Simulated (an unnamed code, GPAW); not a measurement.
# Cost against accuracy in the optics of CdF2 (model structure), part 2 of 2

Aim: to see which settings the spectrum of CdF2 (model structure) depends on, and what each costs. The cell was made here by substitution or stacking, whether or not such a phase is known. The cell is first relaxed with the unnamed code.

GPAW 26.7.0; DFT, PBE, plane-wave PAW (GPAW data sets), scalar-relativistic, RPA, optical limit.

So far. Step 3 (Ground state): There is a gap, 3.82 eV on this mesh (points off the mesh can give less), so no carriers' term is needed. Step 5 (Dielectric function, RPA): The most distinct maxima of the absorbance of the free sheet, E ∥ x lie at 9.42 and 14.96 eV, the highest at 9.42 eV. 

### 8. Scissors of 1 eV

The gap is opened by hand; the transitions move up and the static response falls.

The input, df.py:

```python
from gpaw.response.df import DielectricFunction

df = DielectricFunction('full.gpw', frequencies={'type': 'nonlinear', 'domega0': 0.03, 'omega2': 8},
                        ecut=50,
                        eta=0.2,
                        nbands=49,
                        truncation='2D',
                        eshift=1,
                        txt='df.txt')
for direction in ['x']:
    df.get_polarizability(xc='RPA', direction=direction, filename=f'df_{direction}.csv')
```

On the command line:

```console
$ OMP_NUM_THREADS=1 python df.py
```

Numbers of over 12 decimals in the logs are rounded to 6 here.

The log of the run:

```text
Using integrator: PointIntegrator
NonLinearFrequencyDescriptor(from 0.000 to 46.201 eV, 455 points)
Nonperiodic BCs:  [False False  True]
Using integrator: PointIntegrator
NonLinearFrequencyDescriptor(from 0.000 to 46.201 eV, 455 points)
Nonperiodic BCs:  [False False  True]

Calculating chi0 body with:
    Ground state adapter containing:
    Number of spins: 1
    Number of kpoints: 576
    Number of irreducible kpoints: 61
    Number of completely occupied states: 13
    Number of partially occupied states: 13

    Linear response parametrization:
    q_c: [0.0, 0.0, 0.0]
[...]
Calculating chi0 optical extensions with:
    Ground state adapter containing:
    Number of spins: 1
    Number of kpoints: 576
    Number of irreducible kpoints: 61
    Number of completely occupied states: 13
    Number of partially occupied states: 13

    Linear response parametrization:
    Number of frequency points: 455
    Planewave cutoff: 50.0
    Number of bands: 49
    Number of planewaves: 165
    Broadening (eta): 0.2
Integrating chi0 head and wings.

Symmetries of q_c:
    Direct symmetries (Uq -> q): 6
    Indirect symmetries (TUq -> q): 6
In total 12 allowed symmetries.

61 groups of equivalent kpoints. 89.409722% reduction.

Integral kind: spectral function wings
```

Numbers from this step:

| Quantity | Value |
| --- | --- |
| static polarisability along x | 0.4460 Å |
| strongest absorbance peak | 10.44 eV |
| peak absorbance | 6.244 % |

The runs together. Table of absorbance of the free sheet by photon energy; read off at these points:

| photon energy (eV) | base run (%) | scissors of 1 eV (%) |
| --- | --- | --- |
| 0.50 | 4.8e-4 | 3.2e-4 |
| 1.00 | 0.00200 | 0.00131 |
| 1.50 | 0.00481 | 0.00307 |
| 2.00 | 0.00945 | 0.00583 |
| 2.50 | 0.0171 | 0.00996 |
| 3.00 | 0.0303 | 0.0162 |
| 3.50 | 0.0578 | 0.0259 |
| 4.00 | 0.152 | 0.0425 |
| 4.50 | 0.381 | 0.0764 |
| 5.00 | 1.31 | 0.192 |
| 5.50 | 2.03 | 0.467 |
| 6.00 | 2.02 | 1.57 |
| 6.50 | 1.94 | 2.40 |
| 7.00 | 1.97 | 2.35 |
| 7.50 | 2.44 | 2.24 |
| 8.00 | 2.46 | 2.25 |
| 8.50 | 2.74 | 2.76 |
| 9.00 | 3.77 | 2.77 |
| 9.42 | 5.66 | 2.97 |
| 9.50 | 5.59 | 3.05 |
| 10.00 | 3.05 | 4.18 |
| 10.50 | 2.49 | 6.14 |
| 11.00 | 2.37 | 3.35 |
| 11.50 | 2.93 | 2.73 |
| 12.00 | 3.58 | 2.58 |
| 12.18 | 3.63 | 2.64 |
| 12.50 | 3.27 | 3.18 |
| 13.00 | 3.50 | 3.88 |
| 13.17 | 3.68 | 3.92 |
| 13.50 | 3.23 | 3.54 |
| 14.00 | 3.40 | 3.75 |
| 14.50 | 3.95 | 3.46 |
| 15.00 | 5.45 | 3.64 |
| 15.50 | 4.44 | 4.23 |
| 15.93 | 3.87 | 5.79 |
| 16.00 | 3.86 | 5.79 |
| 16.50 | 3.26 | 4.72 |
| 17.00 | 2.91 | 4.10 |
| 17.50 | 2.80 | 3.46 |
| 18.00 | 2.83 | 3.08 |
| 18.50 | 2.69 | 2.96 |
| 19.00 | 2.70 | 2.98 |
| 19.50 | 3.17 | 2.84 |
| 20.00 | 2.80 | 2.84 |
| 20.50 | 2.82 | 3.32 |
| 21.00 | 3.09 | 2.94 |
| 21.50 | 2.83 | 2.95 |

The static polarisability goes from 0.495 to 0.446 Å and the strongest peak goes from 9.44 to 10.4 eV.

### 9. Tetrahedron sum

Another way to do the sum over the zone.

Edit df.py of step 8 so:

```diff
@@ -7,3 +7,3 @@
                         truncation='2D',
-                        eshift=1,
+                        integrationmode='tetrahedron integration',
                         txt='df.txt')
```

On the command line:

```console
$ OMP_NUM_THREADS=1 python df.py
```

The log of the run:

```text
Using integrator: TetrahedronIntegrator
NonLinearFrequencyDescriptor(from 0.000 to 46.201 eV, 455 points)
Nonperiodic BCs:  [False False  True]
Using integrator: TetrahedronIntegrator
NonLinearFrequencyDescriptor(from 0.000 to 46.201 eV, 455 points)
Nonperiodic BCs:  [False False  True]

Calculating chi0 body with:
    Ground state adapter containing:
    Number of spins: 1
    Number of kpoints: 576
    Number of irreducible kpoints: 61
    Number of completely occupied states: 13
    Number of partially occupied states: 13

    Linear response parametrization:
[...]
61 groups of equivalent kpoints. 89.409722% reduction.

Calculating chi0 optical extensions with:
    Ground state adapter containing:
    Number of spins: 1
    Number of kpoints: 576
    Number of irreducible kpoints: 61
    Number of completely occupied states: 13
    Number of partially occupied states: 13

    Linear response parametrization:
    Number of frequency points: 455
    Planewave cutoff: 50.0
    Number of bands: 49
    Number of planewaves: 165
    Broadening (eta): 0.2
Integrating chi0 head and wings.

Symmetries of q_c:
    Direct symmetries (Uq -> q): 6
    Indirect symmetries (TUq -> q): 6
In total 12 allowed symmetries.

61 groups of equivalent kpoints. 89.409722% reduction.
```

Read-outs, printed or worked out from the files:

| Quantity | Value |
| --- | --- |
| static polarisability along x | 0.5005 Å |
| strongest absorbance peak | 14.98 eV |
| peak absorbance | 5.359 % |

The tetrahedron sum gives smoother curves; where it departs from the point sum, at least one of the two isn't converged on this mesh.

The runs together. Table of absorbance of the free sheet by photon energy; read off at these points:

| photon energy (eV) | base run (%) | tetrahedron sum (%) |
| --- | --- | --- |
| 0.50 | 4.8e-4 | 4.9e-4 |
| 1.00 | 0.00200 | 0.00205 |
| 1.50 | 0.00481 | 0.00492 |
| 2.00 | 0.00945 | 0.00968 |
| 2.50 | 0.0171 | 0.0175 |
| 3.00 | 0.0303 | 0.0311 |
| 3.50 | 0.0578 | 0.0594 |
| 4.00 | 0.152 | 0.156 |
| 4.50 | 0.381 | 0.391 |
| 5.00 | 1.31 | 1.31 |
| 5.50 | 2.03 | 2.14 |
| 6.00 | 2.02 | 2.11 |
| 6.50 | 1.94 | 2.02 |
| 7.00 | 1.97 | 2.03 |
| 7.50 | 2.44 | 2.55 |
| 8.00 | 2.46 | 2.58 |
| 8.50 | 2.74 | 2.78 |
| 9.00 | 3.77 | 3.62 |
| 9.42 | 5.66 | 4.99 |
| 9.50 | 5.59 | 5.02 |
| 10.00 | 3.05 | 2.99 |
| 10.50 | 2.49 | 2.51 |
| 11.00 | 2.37 | 2.40 |
| 11.50 | 2.93 | 3.04 |
| 12.00 | 3.58 | 3.61 |
| 12.18 | 3.63 | 3.62 |
| 12.50 | 3.27 | 3.32 |
| 13.00 | 3.50 | 3.75 |
| 13.17 | 3.68 | 3.92 |
| 13.50 | 3.23 | 3.37 |
| 14.00 | 3.40 | 3.39 |
| 14.50 | 3.95 | 3.80 |
| 15.00 | 5.45 | 5.32 |
| 15.50 | 4.44 | 4.22 |
| 16.00 | 3.86 | 3.89 |
| 16.50 | 3.26 | 3.30 |
| 17.00 | 2.91 | 2.95 |
| 17.50 | 2.80 | 2.77 |
| 18.00 | 2.83 | 2.89 |
| 18.50 | 2.69 | 2.69 |
| 19.00 | 2.70 | 2.71 |
| 19.50 | 3.17 | 3.15 |
| 20.00 | 2.80 | 2.76 |
| 20.50 | 2.82 | 2.88 |
| 21.00 | 3.09 | 3.37 |
| 21.50 | 2.83 | 2.86 |

The static polarisability goes from 0.495 to 0.501 Å and the strongest peak, at 9.44 eV before, now lies at 15.0 eV (another peak of like height takes the lead).

### 10. Coarser mesh, 18×18×1

A change of the response mesh tests the sum over the zone.

This step: DFT, PBE, plane-wave PAW (GPAW data sets), scalar-relativistic, bands at fixed density (GPAW 26.7.0).

The input, nscf.py:

```python
from ase.dft.bandgap import bandgap
from gpaw import GPAW, FermiDirac

calc = GPAW('gs.gpw').fixed_density(kpts={'size': (18, 18, 1), 'gamma': True}, nbands=55, convergence={'bands': 49},
                                    occupations=FermiDirac(0.001), txt='nscf.txt')
print('gap (eV)', bandgap(calc, output=None)[0])
print('direct gap (eV)', bandgap(calc, direct=True, output=None)[0])
print('top band over the Fermi level (eV)', min(calc.get_eigenvalues(kpt=k)[48] for k in range(len(calc.get_ibz_k_points()))) - calc.get_fermi_level())
calc.write('full.gpw', mode='all')
```

On the command line:

```console
$ OMP_NUM_THREADS=1 python nscf.py
```

The log of the run:

```text
Diagonalizing LCAO Hamiltonian
Converting LCAO to pw mode
convergence criteria:
- Maximum integral of absolute [eigenst]ate change: 4e-08 eV^2 / valence electron
maximum number of iterations: 150

SCF iterations
|iter     |      energy | eigst |  dens |
|iter:   1||             | +3.53 |       |
|iter:   2||             | +2.13 |       |
|iter:   3||             | +1.13 |       |
[...]
|iter:  14||             | -6.75 |       |
|iter:  15||             | -7.32 |       |
|iter:  16||             | -7.85c|       |
SCF steps: 16
  __  _  _
 | _ |_)|_||  |
 |__||  | ||/\| - 26.7.0

Versions:
  Python: 3.12.14
  ASE:    3.29.0
  Numpy:  2.5.5
  Scipy:  1.18.1
  Libxc:  7.0.0

Input parameters:
  mode=PW(ecut=500.0),
  convergence={'bands': 49},
  gpts=array([20, 20, 98]),
  kpts=MonkhorstPack(size=(18, 18, 1), gamma=True),
  maxiter=150,
  nbands=55,
  occupations=Occupations(name='fermi-dirac', width=0.001, fixmagmom=False),
  parallel={},
  xc=XC(name='PBE')

--- standard output ---
gap (eV) 3.824448
direct gap (eV) 3.824448
top band over the Fermi level (eV) 21.959910
```

### 11. Dielectric function on the coarser mesh, 18×18×1

The spectrum is a sum over the zone, so the mesh is the first thing to converge.

This step: DFT, PBE, plane-wave PAW (GPAW data sets), scalar-relativistic, RPA, optical limit (GPAW 26.7.0).

Edit df.py of step 9 so:

```diff
@@ -7,3 +7,2 @@
                         truncation='2D',
-                        integrationmode='tetrahedron integration',
                         txt='df.txt')
```

On the command line:

```console
$ OMP_NUM_THREADS=1 python df.py
```

The log of the run:

```text
Using integrator: PointIntegrator
NonLinearFrequencyDescriptor(from 0.000 to 46.201 eV, 455 points)
Nonperiodic BCs:  [False False  True]
Using integrator: PointIntegrator
NonLinearFrequencyDescriptor(from 0.000 to 46.201 eV, 455 points)
Nonperiodic BCs:  [False False  True]

Calculating chi0 body with:
    Ground state adapter containing:
    Number of spins: 1
    Number of kpoints: 324
    Number of irreducible kpoints: 37
    Number of completely occupied states: 13
    Number of partially occupied states: 13

    Linear response parametrization:
    q_c: [0.0, 0.0, 0.0]
[...]
Calculating chi0 optical extensions with:
    Ground state adapter containing:
    Number of spins: 1
    Number of kpoints: 324
    Number of irreducible kpoints: 37
    Number of completely occupied states: 13
    Number of partially occupied states: 13

    Linear response parametrization:
    Number of frequency points: 455
    Planewave cutoff: 50.0
    Number of bands: 49
    Number of planewaves: 165
    Broadening (eta): 0.2
Integrating chi0 head and wings.

Symmetries of q_c:
    Direct symmetries (Uq -> q): 6
    Indirect symmetries (TUq -> q): 6
In total 12 allowed symmetries.

37 groups of equivalent kpoints. 88.580247% reduction.

Integral kind: spectral function wings
```

This step gave:

* static polarisability along x: 0.4949 Å
* strongest absorbance peak: 9.421 eV
* peak absorbance: 5.633 %

The runs together. Table of absorbance of the free sheet by photon energy; read off at these points:

| photon energy (eV) | base run (%) | dielectric function on the coarser mesh, 18×18×1 (%) |
| --- | --- | --- |
| 0.50 | 4.8e-4 | 4.8e-4 |
| 1.00 | 0.00200 | 0.00200 |
| 1.50 | 0.00481 | 0.00481 |
| 2.00 | 0.00945 | 0.00945 |
| 2.50 | 0.0171 | 0.0170 |
| 3.00 | 0.0303 | 0.0303 |
| 3.50 | 0.0578 | 0.0578 |
| 4.00 | 0.152 | 0.151 |
| 4.50 | 0.381 | 0.383 |
| 5.00 | 1.31 | 1.30 |
| 5.50 | 2.03 | 1.98 |
| 6.00 | 2.02 | 1.97 |
| 6.50 | 1.94 | 1.90 |
| 7.00 | 1.97 | 1.92 |
| 7.50 | 2.44 | 2.44 |
| 8.00 | 2.46 | 2.50 |
| 8.50 | 2.74 | 2.75 |
| 9.00 | 3.77 | 3.76 |
| 9.42 | 5.66 | 5.63 |
| 9.50 | 5.59 | 5.53 |
| 10.00 | 3.05 | 3.07 |
| 10.50 | 2.49 | 2.51 |
| 11.00 | 2.37 | 2.35 |
| 11.50 | 2.93 | 2.92 |
| 12.00 | 3.58 | 3.58 |
| 12.18 | 3.63 | 3.61 |
| 12.50 | 3.27 | 3.29 |
| 13.00 | 3.50 | 3.52 |
| 13.17 | 3.68 | 3.69 |
| 13.50 | 3.23 | 3.22 |
| 14.00 | 3.40 | 3.39 |
| 14.50 | 3.95 | 3.91 |
| 15.00 | 5.45 | 5.44 |
| 15.50 | 4.44 | 4.46 |
| 16.00 | 3.86 | 3.86 |
| 16.50 | 3.26 | 3.29 |
| 17.00 | 2.91 | 2.92 |
| 17.50 | 2.80 | 2.80 |
| 18.00 | 2.83 | 2.85 |
| 18.50 | 2.69 | 2.68 |
| 19.00 | 2.70 | 2.73 |
| 19.50 | 3.17 | 3.12 |
| 20.00 | 2.80 | 2.79 |
| 20.50 | 2.82 | 2.85 |
| 21.00 | 3.09 | 3.07 |
| 21.50 | 2.83 | 2.77 |

The static polarisability stays at 0.495 Å and the strongest peak goes from 9.44 to 9.42 eV.

### 12. The ladder

Missteps, static runs and runs along another axis are left out of this table.

The series side by side:

| no. | run | strongest absorbance peak (eV) | static polarisability along x (Å) |
| --- | --- | --- | --- |
| 1 | dielectric function, RPA | 9.444 | 0.4950 |
| 2 | scissors of 1 eV | 10.44 | 0.4460 |
| 3 | tetrahedron sum | 14.98 | 0.5005 |
| 4 | dielectric function on the coarser mesh, 18×18×1 | 9.421 | 0.4949 |

### 13. Outcome

```yaml
static_polarisability_along_x: 0.495 Å
strongest_absorbance_peak: 9.44 eV
peak_absorbance: 5.68 %
```

The static polarisability, missteps apart, moves most in “scissors of 1 eV” (-10 %) and “tetrahedron sum” (+1 %). It changes by under 1 % in “dielectric function on the coarser mesh, 18×18×1”. In the base run the highest peak of the absorbance is 5.7 % of normally incident light, at 9.44 eV (E ∥ x, up to 22 eV). Excitons and phonon-assisted transitions are missing; PBE gaps are as a rule too small, which pulls the onset down and the polarisability up. The sum runs over mesh points, so small or evenly spaced maxima can still be ripples of the mesh. The curves end at 22 eV, about where the summed bands run out. GPAW gives the polarisability directly, with the Coulomb interaction cut off across the sheet. In this version of GPAW the matrix elements of the optical limit are incomplete, which can lower ε − 1 by up to a tenth where first-row anions or d states rule, and shift it by more in d metals.

[Machine, clock and banner lines and Python warnings are left out of the logs.]

[Logs are printed without paths, hosts, clocks, repeated set-up lines and the standing remarks that a program may print on its own settings, such as how far it seeks lower states.]

[Hosts, paths, dates, database ids (printed as entryN), source tags and the programs' standing remarks are cut or masked in the printed files.]
